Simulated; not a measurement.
## Vibrations at H_i in Li9S3N (Pm-3m)

Aim: the vibrational modes that H_i brings to Li9S3N (Pm-3m) at charge +1. Model: a cell of 104 host atoms with 1 H put in, relaxed beforehand.

Program: an electronic-structure code. Level of theory: plane-wave PAW DFT, PBEsol; finite-displacement force constants among the atoms nearest to a defect, the others at rest. Results are calculated unless marked as measured.

## 1. Starting point

The cell holds 105 atoms: 72 Li, 24 S, 8 N and 1 H. Its edges and angles: a = 10.909 Å, b = 10.909 Å, c = 10.909 Å, α = 90.0°, β = 90.0°, γ = 90.0°. It derives from Li9S3N (space group Pm-3m). Nearest the centre at fractional (0.446, 0.446, 0.446): H105 at 0.93 Å, N104 at 1.03 Å, Li3 at 1.23 Å, Li19 at 2.03 Å, Li27 at 2.15 Å, Li60 at 2.15 Å, Li44 at 2.65 Å, Li69 at 2.65 Å. The cell carries charge +1.

The cell's shortest repeat is 10.9 Å.

## 2. Vibrational modes, charge +1

Forces under small displacements give the force constants. A mode that lives on the defect needs only the atoms around it, at up to six displacements each.

The 6 atoms nearest to the defect's light atom are displaced in turn, the others stay at rest.

File phon.qp1/input.yaml:

```yaml
crystal:
  lattice:
    - [10.90945604, 0.0, 0.0]
    - [0.0, 10.90945604, 0.0]
    - [0.0, 0.0, 10.90945604]
  atoms:
    - { symbol: Li, position: [0.39042251257, 0.10697314333, 0.39234621722] }
    - { symbol: Li, position: [0.10676828462, 0.10668164591, 0.10731688129] }
    - { symbol: Li, position: [0.37700363874, 0.37691121856, 0.38787227603] }
    - { symbol: Li, position: [0.1074672647, 0.39092834339, 0.10873151597] }
    - { symbol: Li, position: [0.3910194793, 0.1073781863, 0.10873299044] }
    - { symbol: Li, position: [0.39071855665, 0.39062641969, 0.10951656698] }
    - { symbol: Li, position: [0.24232862346, 0.24223997312, 0.24354223328] }
    - { symbol: Li, position: [0.10705760537, 0.39033401112, 0.39235043839] }
    - { symbol: Li, position: [0.10718469976, 0.10709274087, 0.39297413442] }
    - { symbol: S, position: [0.24925287026, 0.24916393282, 0.0013087495] }
    - { symbol: S, position: [-0.00070309773, 0.24866102399, 0.25014266356] }
    - { symbol: S, position: [0.24875087852, -0.000791714, 0.25013979075] }
    - { symbol: "N", position: [-0.0007225143, -0.00080851185, -0.0001962934] }
    - { symbol: Li, position: [0.39074172106, 0.10760100573, 0.89222770579] }
    - { symbol: Li, position: [0.10720730731, 0.10711434644, 0.61015750051] }
    - { symbol: Li, position: [0.39079061636, 0.39070303436, 0.89282148251] }
    - { symbol: Li, position: [0.10720917046, 0.39071290115, 0.60971333335] }
    - { symbol: Li, position: [0.39079985386, 0.10712443087, 0.60971079613] }
    - { symbol: Li, position: [0.38596668563, 0.38587930459, 0.61101668611] }
    - { symbol: Li, position: [0.24672069235, 0.24663105337, 0.75320876573] }
    - { symbol: Li, position: [0.10769398517, 0.39065453827, 0.89222717314] }
    - { symbol: Li, position: [0.10741993094, 0.10733156247, 0.89186167139] }
    - { symbol: S, position: [0.24785277693, 0.24776362054, 0.50215326557] }
    - { symbol: S, position: [-0.00070871062, 0.24936758455, 0.7512068889] }
    - { symbol: S, position: [0.24945513543, -0.00080441167, 0.75120985011] }
    - { symbol: "N", position: [-0.00071388768, -0.00080533335, 0.50130661011] }
    - { symbol: Li, position: [0.37716857293, 0.621376634, 0.38801859183] }
    - { symbol: Li, position: [0.10745309831, 0.60759080586, 0.10871989032] }
    - { symbol: Li, position: [0.3904235721, 0.89147312219, 0.39235640529] }
    - { symbol: Li, position: [0.10681835634, 0.89164386023, 0.10734725272] }
    - { symbol: Li, position: [0.39072379771, 0.60778457288, 0.10947680276] }
    - { symbol: Li, position: [0.39096027386, 0.89107141659, 0.108712169] }
    - { symbol: Li, position: [0.24257112634, 0.75598347695, 0.24370355565] }
    - { symbol: Li, position: [0.10719695066, 0.89129272614, 0.39294922048] }
    - { symbol: Li, position: [0.10705574936, 0.60808333771, 0.39236361541] }
    - { symbol: S, position: [0.2492732657, 0.74925536514, 0.00127122645] }
    - { symbol: S, position: [-0.00069191944, 0.74974408252, 0.25017429478] }
    - { symbol: S, position: [0.25024432766, 0.49923765847, 0.2526134913] }
    - { symbol: "N", position: [-0.00068986968, 0.49922896458, 0.00067494298] }
    - { symbol: Li, position: [0.39079551448, 0.60771215176, 0.89278922858] }
    - { symbol: Li, position: [0.10722491063, 0.60770961172, 0.60972875781] }
    - { symbol: Li, position: [0.39077544562, 0.89082785254, 0.89221704522] }
    - { symbol: Li, position: [0.10720951082, 0.89127971061, 0.61014131608] }
    - { symbol: Li, position: [0.38597893371, 0.61251938636, 0.61108426511] }
    - { symbol: Li, position: [0.39081128398, 0.8912835732, 0.60971696587] }
    - { symbol: Li, position: [0.24671259212, 0.75183544955, 0.75323904241] }
    - { symbol: Li, position: [0.10740478482, 0.89108527725, 0.89187020556] }
    - { symbol: Li, position: [0.10771320123, 0.60774454284, 0.89220018252] }
    - { symbol: S, position: [0.24789068735, 0.75064118991, 0.50214379096] }
    - { symbol: S, position: [-0.00070914713, 0.74905029637, 0.75120208166] }
    - { symbol: S, position: [0.25085005885, 0.49919117493, 0.74934496471] }
    - { symbol: "N", position: [-0.00070453691, 0.4992126418, 0.50081213888] }
    - { symbol: Li, position: [0.89138379627, 0.10710543961, 0.3929478338] }
    - { symbol: Li, position: [0.60768472485, 0.10736096536, 0.10871800672] }
    - { symbol: Li, position: [0.8915590433, 0.39033788512, 0.39235588194] }
    - { symbol: Li, position: [0.60787654509, 0.39063514373, 0.10947646865] }
    - { symbol: Li, position: [0.89172913632, 0.10673350002, 0.10734885674] }
    - { symbol: Li, position: [0.89116121006, 0.39087089328, 0.10871371943] }
    - { symbol: Li, position: [0.75605977732, 0.24248967392, 0.24371121655] }
    - { symbol: Li, position: [0.62145814223, 0.37708315759, 0.38802327186] }
    - { symbol: Li, position: [0.60817047748, 0.10697152161, 0.39236297738] }
    - { symbol: S, position: [0.74934528657, 0.2491849969, 0.00127044915] }
    - { symbol: S, position: [0.49933113869, 0.25015468246, 0.2526084628] }
    - { symbol: S, position: [0.74983261644, -0.0007824733, 0.25017422604] }
    - { symbol: "N", position: [0.49931849763, -0.00078151496, 0.00067491625] }
    - { symbol: Li, position: [0.89117411378, 0.10731864649, 0.89186967989] }
    - { symbol: Li, position: [0.6077945365, 0.10714255879, 0.60972730541] }
    - { symbol: Li, position: [0.89092179426, 0.39068217506, 0.89221804721] }
    - { symbol: Li, position: [0.61260236245, 0.38588914796, 0.61108053342] }
    - { symbol: Li, position: [0.89137183337, 0.10712049738, 0.61013966166] }
    - { symbol: Li, position: [0.89136957696, 0.3907213266, 0.60971687766] }
    - { symbol: Li, position: [0.7519267793, 0.24661818153, 0.75324192043] }
    - { symbol: Li, position: [0.60780009361, 0.39070398908, 0.89278939159] }
    - { symbol: Li, position: [0.60783131317, 0.10762565209, 0.89219870219] }
    - { symbol: S, position: [0.75072934672, 0.24780546323, 0.50213976719] }
    - { symbol: S, position: [0.49927862526, 0.2507658846, 0.7493454396] }
    - { symbol: S, position: [0.74913896987, -0.00079509881, 0.75120133057] }
    - { symbol: "N", position: [0.49930019354, -0.00078858096, 0.50081018229] }
    - { symbol: Li, position: [0.89155043465, 0.60807209102, 0.3923531863] }
    - { symbol: Li, position: [0.6078800186, 0.60779173812, 0.10948592247] }
    - { symbol: Li, position: [0.89140077082, 0.89130895071, 0.39294281808] }
    - { symbol: Li, position: [0.60765190484, 0.89105241751, 0.10875214911] }
    - { symbol: Li, position: [0.89114562301, 0.60756407899, 0.10875110566] }
    - { symbol: Li, position: [0.89174561869, 0.89165851558, 0.10738851959] }
    - { symbol: Li, position: [0.75602570534, 0.75593471372, 0.24381902119] }
    - { symbol: Li, position: [0.60815685019, 0.89146310451, 0.39235181776] }
    - { symbol: Li, position: [0.62135349097, 0.62126236909, 0.38801924453] }
    - { symbol: S, position: [0.74933058026, 0.74924235024, 0.00127997353] }
    - { symbol: S, position: [0.49929040012, 0.74828449741, 0.25260872425] }
    - { symbol: S, position: [0.7483763865, 0.49920293377, 0.25260792595] }
    - { symbol: "N", position: [0.49929840385, 0.49920834827, 0.00133086565] }
    - { symbol: Li, position: [0.89092825419, 0.60778376889, 0.89224130252] }
    - { symbol: Li, position: [0.61261725296, 0.61253052433, 0.6110198132] }
    - { symbol: Li, position: [0.89116877492, 0.89108249359, 0.89188315596] }
    - { symbol: Li, position: [0.60781180047, 0.8912982563, 0.60971465511] }
    - { symbol: Li, position: [0.89138237701, 0.60772332527, 0.60971505815] }
    - { symbol: Li, position: [0.89136180138, 0.89127346073, 0.61013009759] }
    - { symbol: Li, position: [0.75189054912, 0.75180202889, 0.75328155195] }
    - { symbol: Li, position: [0.60787769552, 0.89083970458, 0.89224039356] }
    - { symbol: Li, position: [0.60780697979, 0.60771713879, 0.89281164443] }
    - { symbol: S, position: [0.75070481995, 0.75061988891, 0.50208239688] }
    - { symbol: S, position: [0.49932896752, 0.74765063241, 0.74934891228] }
    - { symbol: S, position: [0.74773790197, 0.49923573919, 0.74934959474] }
    - { symbol: "N", position: [0.49932621456, 0.49923485837, 0.50111153157] }
    - { symbol: H, position: [0.49907715988, 0.49899854686, 0.40549240397] }
  host:
    repeats: [2, 2, 2]
    atoms:
      - { symbol: Li, position: [0.78303726, 0.21696274, 0.78303726] }
      - { symbol: Li, position: [0.21696274, 0.21696274, 0.21696274] }
      # ... 11 more atoms of the perfect host
total_charge: 1
basis:
  ecutwfc: 420
  xc_grid: 2
hamiltonian:
  xc: pbesol
kpoints:
  mp_grid: { grid: [1, 1, 1] }
scf:
  occupations: { method: fermi_dirac, width: 0.01 }
  max_iter: 100
output: {}
checkpoint:
  read: "../qp1.relax_smeared.run"
  write: "../phon.qp1.run"
  compress: false
  write_wavefunctions: false
  write_every: 100000
phonons:
  supercell: [1, 1, 1]
  displaced_sites: [2, 26, 59, 86, 103, 104]
```

Started as:

```
$ dft run input.yaml --threads 4 --pin off --max-ram 7536MiB --backend cpu --events-out ev --progress --plain --runs-dir out
```

Numbers of over 12 decimals in the logs are rounded to 6 here.

Log:

```text
[... repeated set-up lines and file paths are left out, and long positions are rounded to six places ...]
Warning: the atoms were moved onto the symmetric positions of the space group found under crystal.symmetry.tolerance 1.0e-5 (fractional; [...]
Warning: checkpoint.read: the run can stay near the saved state's solution: 83 site(s) moved relative to the saved geometry (max |Δs| = 6.079e-6 fractional); [...]
Engine: dft, aarch64-unknown-linux-gnu
Pseudopotentials: kind: paw
Pseudopotential: Li, paw, valence charge 3, recommended cutoff 420 eV (normal), Li.paw
Pseudopotential: S, paw, valence charge 6, recommended cutoff 420 eV (normal), S.paw
Pseudopotential: N, paw, valence charge 5, recommended cutoff 420 eV (normal), N.paw
Pseudopotential: H, paw, valence charge 1, recommended cutoff 420 eV (normal), H.paw
Functional definition: PBEsol
  exchange = pbesol_x
  correlation = pbesol_c
Crystal: 105 atoms, lattice volume = 1298.402 Å³
Basis set: ecut = 420 eV, 25413 PW (Γ), exchange–correlation on 150×150×150 points (8 copies of the dense FFT grid, shifted against one another)
Bands: 305, of which v1, the nominal top of the filled ones, is band 200 counted from 1 (199 counted from 0)
Symmetry: 2 space group operations
k-points: 1
Non-local potential: Li, projectors of the file, l = 0: 3, l = 1: 2, l = 2: 1
Non-local potential: S, projectors of the file, l = 0: 2, l = 1: 2, l = 2: 2
Non-local potential: N, projectors of the file, l = 0: 2, l = 1: 2, l = 2: 1
Non-local potential: H, projectors of the file, l = 0: 2, l = 1: 1
PAW form: soft (Blöchl's): semilocal exchange-correlation on the pseudo side does not see the compensation charge
PAW frozen core: S, regenerated for the run's functional, and the local potential with it (the file was generated under x = pbe(κ = 0.804, μ = 0.219515), c = pbe(β = 0.066725))
PAW frozen core: N, regenerated for the run's functional, and the local potential with it (the file was generated under x = pbe(κ = 0.804, μ = 0.219515), c = pbe(β = 0.066725))
PAW one-centre angular grid: Li, 110 points (default); XC on 64 Gauss nodes
PAW one-centre angular grid: S, 110 points (default); XC on 64 Gauss nodes
PAW one-centre angular grid: N, 110 points (default); XC on 64 Gauss nodes
PAW one-centre angular grid: H, 110 points (default); XC on 64 Gauss nodes
Initial density: read from a saved state, or passed on in memory by an earlier SCF of this step, an earlier step, the calling program or the single point that the run made first, carried with its atoms to this geometry
Initial wavefunctions: pseudopotential atomic-orbital guess
Functional: x = pbesol(κ = 0.804, μ = 0.123457), c = pbesol(β = 0.046)
iter 1 solved again at ethr=3.77e-8 eV; its pass at ethr=3.10e-3 eV (dr2=1.51e-4 eV) is discarded
SCF iter   1: F=—  HF=-39012.430999 eV  |F-HF|=—  |Δ(HF+E_count)|=         —  Δρ=2.40e-6  dr2=3.65e-8  ethr=3.77e-8  ⟨swp⟩=28.0  Hψ=4619  notcnv=0  defer=8
preconditioner: auto → Resta (q_TF=auto, 2.242 Å⁻¹)  ε∞=3.5  [insulator: Δε(μ)=2.302 eV  Ē_g=10.449 eV  σ=0.010 eV  W_gap=1.00  n_scr=250 (ndim 8)  ℏωp=16.5 eV  f_vac=0.000  D(μ)=0.00/eV (n_scr^D=0)  ε∞_Penn≈3.5]
SCF iter   2: F=—  HF=-39012.429693 eV  |F-HF|=—  |Δ(HF+E_count)|=   1.31e-3  Δρ=1.11e-6  dr2=7.69e-9  ethr=9.13e-12  ⟨swp⟩=3.0  Hψ=747  notcnv=0  defer=8
SCF iter   3: F=—  HF=-39012.429693 eV  |F-HF|=—  |Δ(HF+E_count)|=   5.30e-9  Δρ=7.43e-7  dr2=3.25e-9  ethr=1.92e-12  ⟨swp⟩=2.0  Hψ=401  notcnv=0  defer=8
SCF iter   4: F=—  HF=-39012.429693 eV  |F-HF|=—  |Δ(HF+E_count)|=   3.43e-9  Δρ=4.15e-7  dr2=1.08e-9  ethr=1.00e-12  ⟨swp⟩=2.0  Hψ=212  notcnv=0  defer=8
SCF iter   5: F=—  HF=-39012.429693 eV  |F-HF|=—  |Δ(HF+E_count)|=  3.78e-10  Δρ=3.70e-7  dr2=8.66e-10  ethr=1.00e-12  ⟨swp⟩=1.0  Hψ=204  notcnv=0  defer=8
[...]
SCF 8 converged in 8 iterations: F = -39012.429608 eV  dr2 = 6.61e-13
[...]
SCF 9 converged in 11 iterations: F = -39012.429560 eV  dr2 = 1.33e-17
[...]
SCF 10 converged in 7 iterations: F = -39012.429674 eV  dr2 = 1.47e-12
[...]
SCF 11 converged in 12 iterations: F = -39012.429679 eV  dr2 = 1.13e-17
[...]
SCF 12 converged in 8 iterations: F = -39012.429549 eV  dr2 = 3.86e-13
[...]
SCF 13 converged in 11 iterations: F = -39012.429589 eV  dr2 = 2.17e-17
[...]
SCF 14 converged in 7 iterations: F = -39012.429684 eV  dr2 = 1.45e-12
[...]
SCF 19 converged in 13 iterations: F = -39012.429683 eV  dr2 = 8.73e-18
[...]
SCF 20 converged in 7 iterations: F = -39012.429683 eV  dr2 = 1.41e-12
[...]
SCF 21 converged in 13 iterations: F = -39012.429677 eV  dr2 = 9.24e-18
[...]
SCF 22 converged in 7 iterations: F = -39012.429685 eV  dr2 = 1.20e-12
[...]
SCF 23 converged in 13 iterations: F = -39012.429677 eV  dr2 = 6.25e-18
SCF converged after 13 iterations
Free energy (F): -39012.429693 eV
Harris-Foulkes:  -39012.429693 eV  (|F-HF|=7.28e-12)
Internal energy: -39012.429693 eV  (E = F + TS)
E sigma→0 (E₀):  -39012.429693 eV
Fermi energy:    4.903469 eV
--- Per-component energies (eV) ---
  E_band       = -5951.513533
  E_kinetic    = 5264.644799
  E_local      = -12739.175287  (includes V_loc(G=0)·N_el)
  E_nonlocal   = -1334.412721
  E_hartree    = 3871.356770
  E_xc         = -3603.763600
  E_vxc        = -3771.924252  (∫ρ·V_xc dr)
  E_paw        = -16411.562454  (= ΣΔE_a)
  E_vpaw       = -1113.360435  (= ΣTr[D̂ρ^β])
  E_aug_tail   = 0.000824  (compensation charges beyond the density's cutoff)
  E_ewald      = -14061.229597
  E_core_change = 1.711574  (= ΣΔE_core)
  E_smearing   = -0.000000  (= −TS)
  E_closure    = -0.000000  (closes the sum)
  E_deformation_potential = 14.067355  (in the stress; not in F)
  Σ components = -39012.429693   (vs F -39012.429693, Δ=0.00e0)
--- Forces (eV/Å), atoms counted from 1 ---
  atom   1  Li    -0.00021110     0.00002944    -0.00029565
  atom   2  Li     0.00035769     0.00035769    -0.00013376
  atom   3  Li    -0.00007881    -0.00007881     0.00247338
  [... 15 atoms left out ...]
  atom  19  Li     0.00062730     0.00062730     0.00044269
  [... 7 atoms left out ...]
  atom  27  Li    -0.00121259     0.00108829     0.00167345
  [... 10 atoms left out ...]
  atom  38  S     -0.00276048    -0.00021980    -0.00190641
  [... 5 atoms left out ...]
  atom  44  Li     0.00041856    -0.00008473    -0.00007133
  [... 15 atoms left out ...]
  atom  60  Li     0.00108829    -0.00121259     0.00167345
  [... 8 atoms left out ...]
  atom  69  Li    -0.00008473     0.00041856    -0.00007133
  [... 17 atoms left out ...]
  atom  87  Li     0.00146333     0.00146333     0.00161808
  [... 16 atoms left out ...]
  atom 104  N     -0.00117099    -0.00117099    -0.00824351
  atom 105  H      0.00211110     0.00211110     0.00988878
  max |Σ_I F_I| component: 1.24e-5 eV/Å
--- Band table (eV) ---
  k-point 0: bands = ["-41.5286", "-41.5284", "-41.5284", "-41.5282", [... 297 left out ...] "11.3686", "11.3773", "11.4146", "11.4146"]
--- Phonons: 22 displaced members + reference (amplitude 0.0025 Å, Σ member SCF iterations 216) ---
  symmetry images taken by strict's conditions (phonons.symmetry_images: auto; settled by no image being taken that strict refuses)
  force constants formed among 6 of 105 sites (Li 2, Li 26, Li 59, Li 86, N 103, H 104); the other 99 at rest. The modes move the named sites alone.
  the frequencies, the zero-point energy and the sums are of the block with the acoustic sum rule laid on its rows. Row sums over every site: 1.0e-4 eV/Å² at the most
  transpose residual: 5.2e-5 eV/Å²
  largest component of a force at the reference: 9.9e-3 eV/Å on a named site, 2.8e-3 eV/Å on a site at rest
  frequencies among the named sites at Γ of the cell (cm⁻¹): 265.81 266.09 269.97 303.59 309.02 309.32 341.18 361.54 361.71 402.92 402.97 404.38 408.56 410.22 496.43 899.89 900.76 3169.83
  unstable modes among the named sites: 0
  frequencies as built, with no sum rule (cm⁻¹): 265.81 266.09 269.97 303.59 309.02 309.32 341.19 361.53 361.71 402.91 402.97 404.38 408.55 410.22 496.43 899.88 900.76 3169.83
  zero-point energy: 0.637538 eV/cell   skipped modes (ω ≤ 0): 0
  not written: the harmonic force-constant file, the file of eigenvectors (these modes' are written with the force constants), the density of states and the dispersion, which are of every site
```

It took 3.4 min on 4 threads of Arm Neoverse V2, shared host; peak memory 1.7 GiB.

In the SCF lines HF is the Harris–Foulkes energy and dr2 the Hartree energy of the density residual, in eV; the loop may stop once dr2 is under the threshold and the program's other checks hold. Hψ counts applications of the Hamiltonian.

Frequencies (cm⁻¹): 266, 266, 270, 304, 309, 309, 341, 362, 362, 403, 403, 404, 409, 410, 496, 900, 901, 3170.

The highest modes, neighbours within 0.3 cm⁻¹ together, with the atoms that hold the largest share of the mass-weighted motion:

| mode (cm⁻¹) | modes | mostly on | share |
| --- | --- | --- | --- |
| 3170 | 1 | H105 | 0.93 |
| 901 | 1 | H105 | 0.88 |
| 900 | 1 | H105 | 0.88 |
| 496 | 1 | 4 Li atoms | 0.98 |
| 410 | 1 | 4 Li atoms | 1.00 |
| 409 | 1 | 4 Li atoms | 1.00 |
| 404 | 1 | 4 Li atoms | 1.00 |
| 403 | 2 | 4 Li atoms | 0.85 |
| 362 | 2 | 4 Li atoms | 0.73 |
| 341 | 1 | 4 Li atoms | 1.00 |

Displacements in the mode at 3170 cm⁻¹, the longest set to 1:

| atom | x | y | z |
| --- | --- | --- | --- |
| H105 | 0.00 | 0.00 | 1.00 |
| N104 | 0.00 | 0.00 | -0.07 |

The same force constants with one atom's mass changed (harmonic; one of equivalent atoms and modes; a selection: the three modes with most weight on each atom were tried, and rows pass where the shift fits the atom's share). 0.113 u is the muon, whose zero-point motion makes the harmonic value poor.

| atom | mass (u) | new mass (u) | mode (cm⁻¹) | with the new mass (cm⁻¹) | old over new |
| --- | --- | --- | --- | --- | --- |
| H105 | 1.008 | 0.113 | 3170 | 9165 | 0.346 |
| H105 | 1.008 | 2.014 | 3170 | 2318 | 1.368 |
| H105 | 1.008 | 2.014 | 901 | 680 | 1.326 |
| H105 | 1.008 | 3.016 | 3170 | 1954 | 1.622 |
| H105 | 1.008 | 3.016 | 901 | 594 | 1.515 |
| Li3 | 6.940 | 6.015 | 362 | 369 | 0.979 |
| Li3 | 6.940 | 6.015 | 309 | 317 | 0.974 |
| N104 | 14.007 | 15.000 | 304 | 294 | 1.032 |
| N104 | 14.007 | 15.000 | 266 | 260 | 1.022 |

## 3. Outcome

```yaml
atoms_displaced: 6
highest_modes: 3170, 901, 900, 496 cm⁻¹
highest_mode_lies_on: H105, share 0.93
```

In words: The highest mode among the displaced atoms lies at 3170 cm⁻¹, with a share of 0.93 on H105. More than 3 % above the host's highest zone-centre mode (586 cm⁻¹, from a linear-response run of the host's unit cell, which may be at another functional or a lower cutoff, so it is good to some per cent) lie 3170 cm⁻¹ (H105), 901 cm⁻¹ (H105), 900 cm⁻¹ (H105). A mode above the host's spectrum can't spread into the crystal, and holding atoms can only lower the highest mode, so that one is local unless the host has higher modes off the zone centre. In the relaxed cell the nearest neighbours of H105 are N104 at 1.04 Å, Li3 at 1.89 Å and Li27 at 1.89 Å. Deuterium moves the 3170 cm⁻¹ mode to 2318 cm⁻¹, a ratio of 1.368 against √2 = 1.414 for a hydrogen on a fixed wall. These values are harmonic: anharmonicity lowers a free stretch of hydrogen by some per cent, and for hydrogen in a short hydrogen bond or a bridge it is much larger. Limits: harmonic modes at zero temperature, the far atoms held, one cell of 105 atoms sampled at the zone centre, and PBEsol's own bond lengths, which move frequencies by a few per cent.

[Logs are printed without paths, hosts, clocks, repeated set-up lines and the standing remarks that a program may print on its own settings, such as how far it seeks lower states.]

[Hosts, paths, dates, database ids (printed as entryN), source tags and the programs' standing remarks are cut or masked in the printed files.]

[For some hosts the program warned that the k-mesh of the response run may be too coarse for force constants and the static dielectric constant; such warnings are not shown here.]
